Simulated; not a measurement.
**BaFe2S4: checking a spin model with pencil and paper**

Task: from a short table of exchange couplings for BaFe2S4, derive the molecular field and what follows from it.

Method: PBEsol with U = 4.5 eV on Fe d; plane-wave spin-polarised DFT, collinear, default PAW files, exchange couplings from one run's states.

In doubt: couplings from runs with rigid moments are approximate, which bears on exchange couplings and what follows from them.

### Step 1. The starting structure

The structure is tetragonal, space group I4/m (No. 87). Conventional cell: a = 7.651 Å, b = 7.651 Å, c = 5.086 Å, α = 90.00°, β = 90.00°, γ = 90.00°. Nearest to Ba lie 12 S at 3.30 to 3.57 Å. Nearest to Fe lie 4 S at 2.14 Å. Nearest to S lie 2 Fe at 2.14 Å and 3 Ba at 3.30 to 3.57 Å. Farther neighbours and most contacts between anions are not listed.

Structure file:

```cif
data_structure
_symmetry_space_group_name_H-M 'I4/m'
_symmetry_Int_Tables_number 87
_cell_length_a 7.6509
_cell_length_b 7.6509
_cell_length_c 5.0859
_cell_angle_alpha 90.000
_cell_angle_beta 90.000
_cell_angle_gamma 90.000
_cell_volume 297.71
loop_
_atom_site_label
_atom_site_type_symbol
_atom_site_symmetry_multiplicity
_atom_site_Wyckoff_symbol
_atom_site_fract_x
_atom_site_fract_y
_atom_site_fract_z
_atom_site_occupancy
Ba1 Ba 2 a 0.00000 0.00000 0.00000 1
Fe1 Fe 4 d 0.00000 0.50000 0.25000 1
S1 S 8 h 0.80670 0.38604 0.00000 1
```

### Step 2. The couplings

Input file input.yaml:

```yaml
crystal:
  lattice:
    - [-3.825469, 3.825469, 2.542929]
    - [3.825469, -3.825469, 2.542929]
    - [3.825469, 3.825469, -2.542929]
  atoms:
    - { symbol: Ba, position: [0.0, 0.0, 0.0] }
    - { symbol: Fe, position: [0.25, 0.75, 0.5], spin: 3.0 }
    - { symbol: Fe, position: [0.75, 0.25, 0.5], spin: -3.0 }
    - { symbol: S, position: [0.613964, 0.806698, 0.420662] }
    - { symbol: S, position: [0.806698, 0.386036, 0.192734] }
    - { symbol: S, position: [0.193302, 0.613964, 0.807266] }
    - { symbol: S, position: [0.386036, 0.193302, 0.579338] }
magnetization:
  spin_polarized: true
kpoints:
  mp_grid: { grid: [6, 6, 6] }
  band_path:
    path:
      - [0.0, 0.0, 0.0]
      - [-0.5, 0.5, 0.0]
      - [-0.5, 0.5, 0.5]
      - [0.0, 0.0, 0.0]
      - [-0.3604686646, -0.3604686646, 0.3604686646]
      - [-0.6395313354, 0.3604686646, 0.6395313354]
      - [-0.5, 0.5, 0.5]
    npoints: 11
hamiltonian:
  xc: pbesol
  hubbard:
    sites: [{ species: Fe, l: d, u_eff: 4.5, starting_ns: occupation_matrices }]
    projectors: ortho-atomic
scf:
  occupations: { method: fermi_dirac, width: 0.02 }
  lower_state_search: "off"
output:
  write_bands: true
  eigenstates:
    nscf_kmesh: { grid: [6, 6, 6] }
    top_band: c66
    exchange_couplings: { magnetic: [{ species: Fe }] }
checkpoint:
  read: ground.run
```

The run is started by

```console
dft run input.yaml --threads 4 --pin off --max-ram 8192MiB --backend cpu --events-out ev --progress --plain --runs-dir out
```

Numbers of over 12 decimals in the logs are rounded to 6 here.

Output:

```text
[...]
k-point 0 ↑: bands = [... 29 lower, 6.3651, 6.4038, 6.8998, 6.8998, 9.7714, 9.7714, 9.9665, 10.0142, ... 7 higher]
  k-point 1 ↑: bands = [... 29 lower, 6.3895, 6.5934, 6.8856, 6.9144, 9.5517, 9.7704, 9.8936, 9.9718, ... 7 higher]
  k-point 2 ↑: bands = [... 29 lower, 6.4111, 6.8720, 6.9316, 6.9820, 9.3108, 9.5966, 9.7889, 9.9058, ... 7 higher]
  k-point 35 ↓: bands = [... 29 lower, 6.5354, 6.9763, 6.9763, 6.9857, 9.1480, 9.6002, 9.6152, 9.6152, ... 7 higher]
Occupation matrices written to <dir>
[key lines of the parts left out:]
SCF converged after 16 iterations
Magnetization: 0.0000 μB (33.0000 up, 33.0000 down)
Free energy (F): -18300.557901 eV
Fermi energy:    8.609199 eV
```

Elapsed: 5.9 min, on 4 threads of Arm Neoverse V2, shared host; peak memory 2.1 GiB.

This run about the antiferromagnetic state, at constrained moments, gave the couplings below. The convention is E = −Σ J_ij e_i·e_j over ordered pairs of unit vectors, so every pair counts twice and J > 0 favours parallel moments. The Fe atoms that carry the moments see the same couplings, so one of them stands for all; s is +1 for neighbours whose moment is parallel in this state and −1 for opposed ones.

```
distance (Å)  neighbours z   s  J (meV)
        2.54             2  -1     -161
        5.09             2  +1    -15.5
        5.41             4  -1  0.00726
        5.98             8  +1    0.449
```

Shells beyond 5.98 Å are left out: from this cut on the running sum stays, over the next shells, within 2.5 % of the sum out to 11.5 Å, so closeness to the program's value is partly built in; the exercise shows the formula.

### Step 3. The molecular field

Replace the neighbours of one spin by their thermal mean, ⟨e_j⟩ = s_j m ẑ. Since each pair enters the energy twice, the spin feels E = −h e_z with h = 2 J₀ m and J₀ = Σ z s J. A classical unit vector in this field has m = L(h/k_BT), and the Langevin function starts as L(x) ≈ x/3. A solution with m ≠ 0 first appears where 2 J₀/(3 k_BT) = 1.

| distance (Å) | z × s × J | term (meV) | running J₀ (meV) | 2 J₀/3k_B (K) |
| --- | --- | --- | --- | --- |
| 2.54 | 2 × (-1) × (-161) | 322 | 322 | 2491 |
| 5.09 | 2 × (+1) × (-15.5) | -31 | 291 | 2251 |
| 5.41 | 4 × (-1) × (0.00726) | -0.0290 | 291 | 2251 |
| 5.98 | 8 × (+1) × (0.449) | 3.59 | 295 | 2279 |

With k_B = 0.08617 meV/K: T = 2 × 294.6 / (3 × 0.08617) = 2279 K. The program, summing all shells, gives 2331 K.

### Step 4. Energies of other orders

The energy of a collinear order is −Σ z s J a spin, with the signs s of that order. Summed by program over every pair out to 11.5 Å, against the free energies of self-consistent runs at a smearing of 0.02 eV (meV a magnetic atom, above «antiferro +−»; q in fractions of the reciprocal vectors of the smallest cell; some runs did not keep their typed orbital occupations):

| typed order | from the couplings | self-consistent | largest moment (μB) |
| --- | --- | --- | --- |
| antiferro q=(0,0,1/2) +−−+ | 8.44 | 8.84 | 2.97 |
| antiferro q=(1/2,1/2,1/2) +−+− | 17.0 | 17.1 | 2.97 |
| antiferro q=(0,1/2,0) +−+− | 270 | 285 | 2.81 |
| ferro ++ | 654 | 396 | 2.64 |
| antiferro q=(1/2,1/2,1/2) +−−+ | 660 | 485 | 2.58 |

### Step 5. Summary of results

* J₀ from the table: 295 meV
* mean-field temperature by hand: 2279 K
* mean-field temperature of the program: 2331 K

The table gives J₀ = 295 meV and a mean-field temperature of 2279 K, 2.2 % from the program's value. Summed by distance, the neighbours at 2.54 Å support the order most, with 322 meV. The negative terms, 2 of 4, work against the order and lower J₀ by 31.0 meV together. The couplings miss the energies of the other orders by up to 65 %; leaving out the last 1 Å of pairs moves the sums by up to 0.630 meV. Fluctuations lower the estimate: 390 K by Tyablikov, against 2331 K in mean field.

What this leaves open: In sibling runs with other settings (the kind of rotation, Hund's J and double counting; 3 of 3 at rigid moments) the mean-field temperature, where this order stays the lowest by its couplings, runs from 2451 to 2471 K; it is not, or not firmly, in 1 (around mean field). This exercise is set only for crystals whose listed pairs give the program's mean-field value within 4 %, so that agreement is no test of the method. Temperatures are for classical spins of fixed length. The cell is a computed entry of a database, at its computed volume; whether it is the phase that this substance takes at low temperature was not checked, so the results belong to this structure alone. Left out of this account: 2 Monte Carlo runs that failed a check (kept pairs that miss the full mean field or do not join the spins in all directions, a cold end out of equilibrium, or a doubtful anisotropy). The program's own search for lower states was off in the run that this rests on.

[Logs and program files are shortened in this print: banners, set-up blocks, solver, clock and traceback lines can be left out without a mark of their own.]

[Logs are printed without paths, hosts, clocks, repeated set-up lines and the standing remarks that a program may print on its own settings, such as how far it seeks lower states.]

[Hosts, paths, dates, database ids (printed as entryN), source tags and the programs' standing remarks are cut or masked in the printed files.]

[Where a cell is said to come from a database of computed structures, the database is the Materials Project.]
